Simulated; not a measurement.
# V_B in MgB2C2 (Pnnm), charge −1

Wanted: the geometry of V_B at charge −1 in MgB2C2 (Pnnm), and the states that it brings. We take a cell of 80 host atoms with 1 B taken out.

Main program and level: unnamed code; plane-wave PAW DFT, PBEsol; relaxation and single points of a defect supercell at fixed charge in a uniform background.

## (1) The structure

The cell holds 79 atoms: 16 Mg, 31 B and 32 C. Its edges and angles: a = 8.529 Å, b = 8.529 Å, c = 11.064 Å, α = 90.0°, β = 90.0°, γ = 65.6°. It derives from MgB2C2 (space group Pnnm). Nearest the centre at fractional (0.423, 0.807, 0.500): C58 at 1.57 Å, C34 at 1.59 Å, C53 at 1.59 Å, Mg44 at 2.42 Å, Mg22 at 2.44 Å, Mg42 at 2.44 Å, B48 at 2.71 Å, B28 at 2.71 Å. The cell carries charge −1.

Coordinates:

```xyz
79
Lattice="4.6170 7.1710 0.0000 -4.6170 7.1710 0.0000 0.0000 0.0000 11.0636" Properties=species:S:1:pos:R:3 pbc="T T T"
Mg   -2.3085    3.5855    1.3829
Mg    2.3085    3.5855    1.3829
Mg    0.0000    0.0000    0.0000
Mg    0.0000    7.1710    0.0000
B    -0.5350    5.2320    1.3829
B    -0.5350   12.4030    1.3829
B     0.5350    1.9390    1.3829
B     0.5350    9.1100    1.3829
B    -1.7735    8.8175    0.0000
B     2.8435    8.8175    0.0000
B    -2.8435    5.5245    0.0000
B     1.7735    5.5245    0.0000
C    -0.9958    1.5835    1.3829
C    -0.9958    8.7545    1.3829
C     0.9958    5.5875    1.3829
C     0.9958   12.7585    1.3829
C    -1.3128    5.1690    0.0000
C     3.3043    5.1690    0.0000
C    -3.3043    9.1730    0.0000
C     1.3128    9.1730    0.0000
Mg   -2.3085    3.5855    4.1488
Mg    2.3085    3.5855    4.1488
Mg    0.0000    0.0000    2.7659
Mg    0.0000    7.1710    2.7659
B    -0.5350    5.2320    4.1488
B    -0.5350   12.4030    4.1488
B     0.5350    1.9390    4.1488
B     0.5350    9.1100    4.1488
B    -1.7735    8.8175    2.7659
B     2.8435    8.8175    2.7659
B    -2.8435    5.5245    2.7659
B     1.7735    5.5245    2.7659
C    -0.9958    1.5835    4.1488
C    -0.9958    8.7545    4.1488
C     0.9958    5.5875    4.1488
C     0.9958   12.7585    4.1488
C    -1.3128    5.1690    2.7659
C     3.3043    5.1690    2.7659
C    -3.3043    9.1730    2.7659
C     1.3128    9.1730    2.7659
Mg   -2.3085    3.5855    6.9147
Mg    2.3085    3.5855    6.9147
Mg    0.0000    0.0000    5.5318
Mg    0.0000    7.1710    5.5318
B    -0.5350    5.2320    6.9147
B    -0.5350   12.4030    6.9147
B     0.5350    1.9390    6.9147
B     0.5350    9.1100    6.9147
B     2.8435    8.8175    5.5318
B    -2.8435    5.5245    5.5318
B     1.7735    5.5245    5.5318
C    -0.9958    1.5835    6.9147
C    -0.9958    8.7545    6.9147
C     0.9958    5.5875    6.9147
C     0.9958   12.7585    6.9147
C    -1.3128    5.1690    5.5318
C     3.3043    5.1690    5.5318
C    -3.3043    9.1730    5.5318
C     1.3128    9.1730    5.5318
Mg   -2.3085    3.5855    9.6806
Mg    2.3085    3.5855    9.6806
Mg    0.0000    0.0000    8.2977
Mg    0.0000    7.1710    8.2977
B    -0.5350    5.2320    9.6806
B    -0.5350   12.4030    9.6806
B     0.5350    1.9390    9.6806
B     0.5350    9.1100    9.6806
B    -1.7735    8.8175    8.2977
B     2.8435    8.8175    8.2977
B    -2.8435    5.5245    8.2977
B     1.7735    5.5245    8.2977
C    -0.9958    1.5835    9.6806
C    -0.9958    8.7545    9.6806
C     0.9958    5.5875    9.6806
C     0.9958   12.7585    9.6806
C    -1.3128    5.1690    8.2977
C     3.3043    5.1690    8.2977
C    -3.3043    9.1730    8.2977
C     1.3128    9.1730    8.2977
```

Known beforehand: the electronic dielectric constant, (10.49, 6.47, 9.37), and the static one, (15.98, 10.31, 13.23), computed on the host (DFPT, PBEsol).

The cell's shortest repeat is 8.5 Å.

## (2) Geometry, PBEsol

Each atom starts 0.08 Å or so off its site in a random direction: a symmetric start keeps its symmetry, and would miss off-centre moves and Jahn–Teller distortions. Forces are taken at the zone centre alone. The cell holds 1 electron more than the neutral one, with a uniform background that keeps it neutral on the whole.

A first try with fixed occupations did not converge (60 cycles in all, 13 s). This run has a Fermi–Dirac width of 0.01 eV.

qm1.relax_smeared/input.yaml

```yaml
crystal:
  lattice:
    - [4.61704896, 7.1710112, 0.0]
    - [-4.61704896, 7.1710112, 0.0]
    - [0.0, 0.0, 2.76589616]
  atoms:
    - { symbol: Mg, position: [0.0, 0.5, 0.5] }
    - { symbol: Mg, position: [0.5, 0.0, 0.5] }
    - { symbol: Mg, position: [0.0, 0.0, 0.0] }
    - { symbol: Mg, position: [0.5, 0.5, 0.0] }
    - { symbol: B, position: [0.30686491, 0.42274145, 0.5] }
    - { symbol: B, position: [0.80686491, 0.92274145, 0.5] }
    - { symbol: B, position: [0.19313509, 0.07725855, 0.5] }
    - { symbol: B, position: [0.69313509, 0.57725855, 0.5] }
    - { symbol: B, position: [0.42274145, 0.80686491, 0.0] }
    - { symbol: B, position: [0.92274145, 0.30686491, 0.0] }
    - { symbol: B, position: [0.07725855, 0.69313509, 0.0] }
    - { symbol: B, position: [0.57725855, 0.19313509, 0.0] }
    - { symbol: C, position: [0.00257364, 0.21824658, 0.5] }
    - { symbol: C, position: [0.50257364, 0.71824658, 0.5] }
    - { symbol: C, position: [0.49742636, 0.28175342, 0.5] }
    - { symbol: C, position: [0.99742636, 0.78175342, 0.5] }
    - { symbol: C, position: [0.21824658, 0.50257364, 0.0] }
    - { symbol: C, position: [0.71824658, 0.00257364, 0.0] }
    - { symbol: C, position: [0.28175342, 0.99742636, 0.0] }
    - { symbol: C, position: [0.78175342, 0.49742636, 0.0] }
  supercell: [1, 1, 4]
  defects: [{ vacancy: 48 }]
total_charge: -1
basis:
  ecutwfc: 420
  xc_grid: 2
hamiltonian:
  xc: pbesol
kpoints:
  mp_grid: { grid: [1, 1, 1] }
scf:
  occupations: { method: fermi_dirac, width: 0.01 }
  max_iter: 60
output:
  forces: true
  charged_corrections:
    epsilon: [10.49, 6.47, 9.37]
    static_epsilon: [15.98, 10.31, 13.23]
relax:
  f_tol: 0.02
  max_steps: 80
  random_displacement: { amplitude: 0.08, seed: 3609 }
checkpoint:
  write: "../qm1.relax_smeared.run"
  compress: false
  write_wavefunctions: true
  write_every: 100000
```

Started as:

```bash
> dft run input.yaml --threads 4 --pin off --max-ram 6594MiB --backend cpu --events-out ev --progress --plain --runs-dir out
```

Numbers of over 12 decimals in the logs are rounded to 6 here.

The log of the run:

```text
[... repeated set-up lines and file paths are left out, and long positions are rounded to six places ...]
Engine: dft, aarch64-unknown-linux-gnu
Pseudopotentials: kind: paw
Pseudopotential: Mg, paw, valence charge 10, recommended cutoff 420 eV (normal), Mg.paw
Pseudopotential: B, paw, valence charge 3, recommended cutoff 420 eV (normal), B.paw
Pseudopotential: C, paw, valence charge 4, recommended cutoff 420 eV (normal), C.paw
Functional definition: PBEsol
  exchange = pbesol_x
  correlation = pbesol_c
Crystal: 79 atoms, lattice volume = 732.606 Å³
Basis set: ecut = 420 eV, 14317 PW (Γ), exchange–correlation on 120×120×150 points (8 copies of the dense FFT grid, shifted against one another)
Bands: 270, of which v1, the nominal top of the filled ones, is band 191 counted from 1 (190 counted from 0)
Symmetry: 1 space group operations
k-points: 1
Non-local potential: Mg, projectors of the file, l = 0: 3, l = 1: 2, l = 2: 1
Non-local potential: B, projectors of the file, l = 0: 2, l = 1: 2, l = 2: 1
Non-local potential: C, projectors of the file, l = 0: 2, l = 1: 2, l = 2: 1
PAW form: soft (Blöchl's): semilocal exchange-correlation on the pseudo side does not see the compensation charge
PAW frozen core: Mg, regenerated for the run's functional, and the local potential with it (the file was generated under x = pbe(κ = 0.804, μ = 0.219515), c = pbe(β = 0.066725))
PAW frozen core: B, regenerated for the run's functional, and the local potential with it (the file was generated under x = pbe(κ = 0.804, μ = 0.219515), c = pbe(β = 0.066725))
PAW frozen core: C, regenerated for the run's functional, and the local potential with it (the file was generated under x = pbe(κ = 0.804, μ = 0.219515), c = pbe(β = 0.066725))
PAW one-centre angular grid: Mg, 110 points (default); XC on 64 Gauss nodes
PAW one-centre angular grid: B, 110 points (default); XC on 64 Gauss nodes
PAW one-centre angular grid: C, 110 points (default); XC on 64 Gauss nodes
Initial density: superposition of atomic densities (neutral atoms scaled as one to the charged cell's electrons: chi_scale 0, normalization atom), corrected by the library's trained network
Initial wavefunctions: pseudopotential atomic-orbital guess
Functional: x = pbesol(κ = 0.804, μ = 0.123457), c = pbesol(β = 0.046)
SCF iter   1: F=—  HF=-43212.696334 eV  |F-HF|=—  |Δ(HF+E_count)|=         —  Δρ=1.40e-2  dr2=2.61e0  ethr=1.77e-3  ⟨swp⟩=7.0  Hψ=1241  notcnv=0  defer=24
preconditioner: auto → Resta (q_TF=auto, 2.448 Å⁻¹)  ε∞=4.3  [insulator: Δε(μ)=0.304 eV  Ē_g=12.055 eV  σ=0.010 eV  W_gap=1.00  n_scr=194 (ndim 8)  ℏωp=21.9 eV  f_vac=0.006  D(μ)=0.00/eV (n_scr^D=0)  ε∞_Penn≈4.3]
SCF iter   2: F=—  HF=-43212.299194 eV  |F-HF|=—  |Δ(HF+E_count)|=   3.97e-1  Δρ=5.99e-3  dr2=4.29e-1  ethr=6.82e-4  ⟨swp⟩=2.0  Hψ=316  notcnv=0  defer=70
SCF iter   3: F=—  HF=-43212.301316 eV  |F-HF|=—  |Δ(HF+E_count)|=   2.12e-3  Δρ=1.38e-2  dr2=2.73e0  ethr=1.12e-4  ⟨swp⟩=2.0  Hψ=297  notcnv=0  defer=74  recentre
SCF iter   4: F=—  HF=-43212.236655 eV  |F-HF|=—  |Δ(HF+E_count)|=   6.47e-2  Δρ=2.09e-3  dr2=4.22e-2  ethr=1.12e-4  ⟨swp⟩=2.0  Hψ=209  notcnv=0  defer=74
SCF iter   5: F=—  HF=-43212.231888 eV  |F-HF|=—  |Δ(HF+E_count)|=   4.77e-3  Δρ=1.48e-3  dr2=3.99e-2  ethr=1.11e-5  ⟨swp⟩=2.0  Hψ=346  notcnv=0  defer=74
SCF iter   6: F=—  HF=-43212.229890 eV  |F-HF|=—  |Δ(HF+E_count)|=   2.00e-3  Δρ=6.50e-4  dr2=6.69e-3  ethr=1.05e-5  ⟨swp⟩=2.0  Hψ=202  notcnv=0  defer=74
SCF iter   7: F=—  HF=-43212.230029 eV  |F-HF|=—  |Δ(HF+E_count)|=   1.39e-4  Δρ=5.31e-4  dr2=4.52e-3  ethr=1.75e-6  ⟨swp⟩=1.0  Hψ=270  notcnv=0  defer=74
SCF iter   8: F=—  HF=-43212.229915 eV  |F-HF|=—  |Δ(HF+E_count)|=   1.14e-4  Δρ=2.39e-4  dr2=9.01e-4  ethr=1.18e-6  ⟨swp⟩=2.0  Hψ=197  notcnv=0  defer=74
SCF iter   9: F=—  HF=-43212.229895 eV  |F-HF|=—  |Δ(HF+E_count)|=   1.94e-5  Δρ=1.44e-4  dr2=3.16e-4  ethr=2.36e-7  ⟨swp⟩=1.0  Hψ=196  notcnv=0  defer=74
SCF iter  10: F=—  HF=-43212.229884 eV  |F-HF|=—  |Δ(HF+E_count)|=   1.10e-5  Δρ=3.46e-5  dr2=1.92e-5  ethr=8.28e-8  ⟨swp⟩=2.0  Hψ=197  notcnv=0  defer=74
SCF iter  11: F=-43212.229883 eV  HF=-43212.229883 eV  |F-HF|=1.92e-7  |Δ(HF+E_count)|=   9.59e-7  Δρ=3.36e-6  dr2=2.27e-7  ethr=2.62e-9  ⟨swp⟩=3.0  Hψ=612  notcnv=0
SCF 1 converged in 11 iterations: F = -43212.229883 eV  dr2 = 2.27e-7
  greatest PAW one-centre occupation: 1.000 electrons in one spin orbital (limit 2), on the Mg atom at site 40 (counted from 0), in its partial waves of l = 0
relax step   1: F+E_penalty+E_count = -43212.22988302 eV  Δ(F+E_penalty+E_count) = +0.000e0 eV  max|allowed force component| = 4.229e0 eV/Å  Δτ_max = 0.0000 Å  (11 SCF iters, dr2 threshold 1.00e-5 eV, accepted)
[... the SCF cycles and remarks between the steps are left out from here to the last step ...]
relax step   2: F+E_penalty+E_count = -43217.08641253 eV  Δ(F+E_penalty+E_count) = -4.857e0 eV  max|allowed force component| = 2.279e0 eV/Å  Δτ_max = 0.1704 Å  (6 SCF iters, dr2 threshold 1.00e-4 eV, accepted)
relax step   3: F+E_penalty+E_count = -43218.74830532 eV  Δ(F+E_penalty+E_count) = -1.662e0 eV  max|allowed force component| = 3.697e-1 eV/Å  Δτ_max = 0.1957 Å  (6 SCF iters, dr2 threshold 1.00e-4 eV, accepted)
relax step   4: F+E_penalty+E_count = -43218.59721838 eV  Δ(F+E_penalty+E_count) = +1.511e-1 eV  max|allowed force component| = 8.815e-1 eV/Å  Δτ_max = 0.2000 Å  (6 SCF iters, dr2 threshold 8.54e-6 eV, rejected (line search))
relax step   5: F+E_penalty+E_count = -43218.89521243 eV  Δ(F+E_penalty+E_count) = -1.469e-1 eV  max|allowed force component| = 1.257e-1 eV/Å  Δτ_max = 0.0993 Å  (7 SCF iters, accepted)
relax step   6: F+E_penalty+E_count = -43218.89885168 eV  Δ(F+E_penalty+E_count) = -3.639e-3 eV  max|allowed force component| = 2.393e-1 eV/Å  Δτ_max = 0.1000 Å  (6 SCF iters, dr2 threshold 9.88e-7 eV, accepted)
relax step   7: F+E_penalty+E_count = -43218.90743056 eV  Δ(F+E_penalty+E_count) = -8.579e-3 eV  max|allowed force component| = 5.442e-2 eV/Å  Δτ_max = 0.0320 Å  (6 SCF iters, dr2 threshold 6.62e-6 eV, accepted)
SCF iter   1: F=—  HF=-43218.908031 eV  |F-HF|=—  |Δ(HF+E_count)|=         —  Δρ=3.35e-4  dr2=7.21e-4  ethr=2.21e-6  ⟨swp⟩=4.0  Hψ=572  notcnv=0  defer=74
SCF iter   2: F=—  HF=-43218.907867 eV  |F-HF|=—  |Δ(HF+E_count)|=   1.64e-4  Δρ=1.66e-4  dr2=1.47e-4  ethr=1.89e-7  ⟨swp⟩=1.0  Hψ=311  notcnv=0  defer=74
SCF iter   3: F=—  HF=-43218.907853 eV  |F-HF|=—  |Δ(HF+E_count)|=   1.40e-5  Δρ=1.82e-5  dr2=2.07e-6  ethr=3.85e-8  ⟨swp⟩=2.0  Hψ=319  notcnv=0  defer=74
SCF iter   4: F=—  HF=-43218.907983 eV  |F-HF|=—  |Δ(HF+E_count)|=   1.30e-4  Δρ=3.38e-6  dr2=1.21e-7  ethr=5.43e-10  ⟨swp⟩=2.0  Hψ=342  notcnv=0  defer=74
iter 5 did not close the SCF: its close was put off for the readings that it lacked (scf_convergence_deferred on its scf_iter line)
SCF iter   5: F=-43218.907983 eV  HF=-43218.907983 eV  |F-HF|=7.86e-10  |Δ(HF+E_count)|=   1.44e-8  Δρ=8.27e-7  dr2=8.47e-9  ethr=3.18e-11  ⟨swp⟩=2.0  Hψ=282  notcnv=0  defer=74
SCF iter   6: F=-43218.907983 eV  HF=-43218.907983 eV  |F-HF|=7.28e-11  |Δ(HF+E_count)|=   2.71e-9  Δρ=1.86e-7  dr2=3.41e-10  ethr=2.22e-12  ⟨swp⟩=2.0  Hψ=631  notcnv=0
SCF 8 converged in 6 iterations: F = -43218.907983 eV  dr2 = 3.41e-10
relax step   8: F+E_penalty+E_count = -43218.90798293 eV  Δ(F+E_penalty+E_count) = -5.524e-4 eV  max|allowed force component| = 1.674e-2 eV/Å  Δτ_max = 0.0040 Å  (6 SCF iters, accepted)
NSCF: frozen V_eff on 1 k-points
the band table was solved once a step of the walk had ended and its energy, with any forces and stress, was formed, with the checks that follow a solve (1173 applications of the Hamiltonian). They found nothing against the state; [...]
SCF converged after 6 iterations
Free energy (F): -43218.907983 eV
Harris-Foulkes:  -43218.907983 eV  (|F-HF|=7.28e-11)
Internal energy: -43218.907983 eV  (E = F + TS)
E sigma→0 (E₀):  -43218.907983 eV
Fermi energy:    8.561794 eV
--- Per-component energies (eV) ---
  E_band       = -4907.481300
  E_kinetic    = 5651.948367
  E_local      = -30216.005831  (includes V_loc(G=0)·N_el)
  E_nonlocal   = 2761.949488
  E_hartree    = 10658.497451
  E_xc         = -3010.775546
  E_vxc        = -3719.460310  (∫ρ·V_xc dr)
  E_paw        = -9877.097132  (= ΣΔE_a)
  E_vpaw       = -702.908367  (= ΣTr[D̂ρ^β])
  E_aug_tail   = 0.000129  (compensation charges beyond the density's cutoff)
  E_ewald      = -19189.497960
  E_core_change = 2.073051  (= ΣΔE_core)
  E_smearing   = -0.000000  (= −TS)
  E_closure    = -0.000000  (closes the sum)
  E_deformation_potential = -16.415955  (in the stress; not in F)
  Σ components = -43218.907983   (vs F -43218.907983, Δ=0.00e0)
--- Forces (eV/Å), atoms counted from 1 ---
  atom   1  Mg     0.00206895    -0.00008418     0.00079699
  atom   2  Mg    -0.00085135     0.00118536     0.00196865
  [... 19 atoms left out ...]
  atom  22  Mg     0.00193473    -0.00048301    -0.00093100
  [... 4 atoms left out ...]
  atom  27  B     -0.00043832     0.00101563     0.00291624
  atom  28  B     -0.00056890    -0.00653545     0.00923497
  [... 5 atoms left out ...]
  atom  34  C      0.00380834     0.00054445    -0.00074763
  [... 7 atoms left out ...]
  atom  42  Mg     0.00118792    -0.00027906     0.00310711
  [... 1 atom left out ...]
  atom  44  Mg    -0.00646397     0.00296486    -0.00084124
  [... 2 atoms left out ...]
  atom  47  B      0.00039847     0.00309138     0.00265737
  atom  48  B     -0.00094242    -0.00362206    -0.00937258
  [... 4 atoms left out ...]
  atom  53  C      0.00601825     0.00058683    -0.00041171
  [... 4 atoms left out ...]
  atom  58  C      0.00015475     0.00216761    -0.00050541
  [... 21 atoms left out ...]
  max |Σ_I F_I| component: 1.76e-5 eV/Å
--- Charged-cell corrections in eV (Makov–Payne, q = -1.000 e, ε = [15.980, 10.310, 13.230]) ---
  F (periodic)     = -43218.907983  (uncorrected; the corrections below are reported, never added to it)
  E_corr1          = +0.170678  (monopole, q²α_M/2ε̄L, of the cell on which ε is isotropic)
  F Makov-Payne    = -43218.737305  (F + E_corr1; no measured alignment; for a localised charge, not one spread in a band: unchecked)
  no potential alignment in this run, which stands beside a crystal: run the host's input off dft write-host-input, and read the two finished runs by dft place-levels (neither reads a slab, a wire or a sheet, whose cell leaves a vacuum)
--- Band table (eV) ---
  k-point 0: bands = ["-67.0547", "-66.9843", "-66.9808", "-66.9807", [... 262 left out ...] "17.1828", "17.2356", "17.2582", "17.4622"]
--- Relaxed structure (8 steps of the walk, 7 accepted, 0 SCFs on fresh bases) ---
  F+E_penalty+E_count = -43218.90798293 eV   max|allowed force component| = 1.674e-2 eV/Å
  atoms:
    - { symbol: Mg, position: [4.9514703570369134e-5, 0.499850, 0.125993] }
    - { symbol: Mg, position: [0.498808, 0.001214, 0.127732] }
    [... 19 atoms left out ...]
    - { symbol: Mg, position: [0.502236, -0.015724, 0.382620] }
    [... 4 atoms left out ...]
    - { symbol: B, position: [0.192423, 0.094774, 0.378268] }
    - { symbol: B, position: [0.691821, 0.583452, 0.376287] }
    [... 5 atoms left out ...]
    - { symbol: C, position: [0.506782, 0.708547, 0.364571] }
    [... 7 atoms left out ...]
    - { symbol: Mg, position: [0.502269, -0.015770, 0.618940] }
    [... 1 atom left out ...]
    - { symbol: Mg, position: [0.473581, 0.533310, 0.500809] }
    [... 2 atoms left out ...]
    - { symbol: B, position: [0.192419, 0.094770, 0.623299] }
    - { symbol: B, position: [0.691812, 0.583423, 0.625315] }
    [... 4 atoms left out ...]
    - { symbol: C, position: [0.506784, 0.708566, 0.637034] }
    [... 4 atoms left out ...]
    - { symbol: C, position: [0.284422, 1.052490, 0.500791] }
    [... 21 atoms left out ...]
```

Run time: 31 s. Hardware: 4 threads of Arm Neoverse V2, shared host; peak memory 0.92 GiB.

Step by step:

| step | energy less that of the first step (eV) | largest force component (eV/Å) |
| --- | --- | --- |
| 1 | 0.0000 | 4.2294 |
| 2 | -4.8565 | 2.2790 |
| 3 | -6.5184 | 0.3697 |
| 4 | -6.3673 | 0.8815 |
| 5 | -6.6653 | 0.1257 |
| 6 | -6.6690 | 0.2393 |
| 7 | -6.6775 | 0.0544 |
| 8 | -6.6781 | 0.0167 |

Relaxation step 4 was tried and not accepted.

The atoms that moved most (Å, from the sites as typed, ahead of the random displacement, the mean shift of all atoms taken out):

```csv
atom,dx,dy,dz,length
C58,-0.231,0.411,0.000,0.472
Mg44,-0.265,0.047,0.000,0.269
Mg42,0.094,-0.100,-0.076,0.156
Mg22,0.093,-0.100,0.075,0.156
C34,0.075,-0.042,-0.124,0.151
C53,0.075,-0.042,0.124,0.151
B47,-0.074,0.118,-0.028,0.142
B27,-0.074,0.118,0.027,0.142
```

The largest force component ends at 0.0167 eV/Å, within the tolerance of 0.02 eV/Å. The energy fell by 6.68 eV, counted from the randomly displaced start.

Neighbours of the ideal centre at the end:

| atom | distance (Å) |
| --- | --- |
| C34 | 1.722 |
| C53 | 1.737 |
| C58 | 1.933 |
| Mg44 | 2.190 |
| Mg22 | 2.299 |
| Mg42 | 2.309 |
| B28 | 2.674 |
| B48 | 2.683 |

(Continued in part 2 of 2.)

[Logs are printed without paths, hosts, clocks, repeated set-up lines and the standing remarks that a program may print on its own settings, such as how far it seeks lower states.]

[Hosts, paths, dates, database ids (printed as entryN), source tags and the programs' standing remarks are cut or masked in the printed files.]

[A defect's name tells the site on which it was built; relaxed atoms can leave that site.]

[For some hosts the program warned that the k-mesh of the response run may be too coarse for force constants and the static dielectric constant; such warnings are not shown here.]
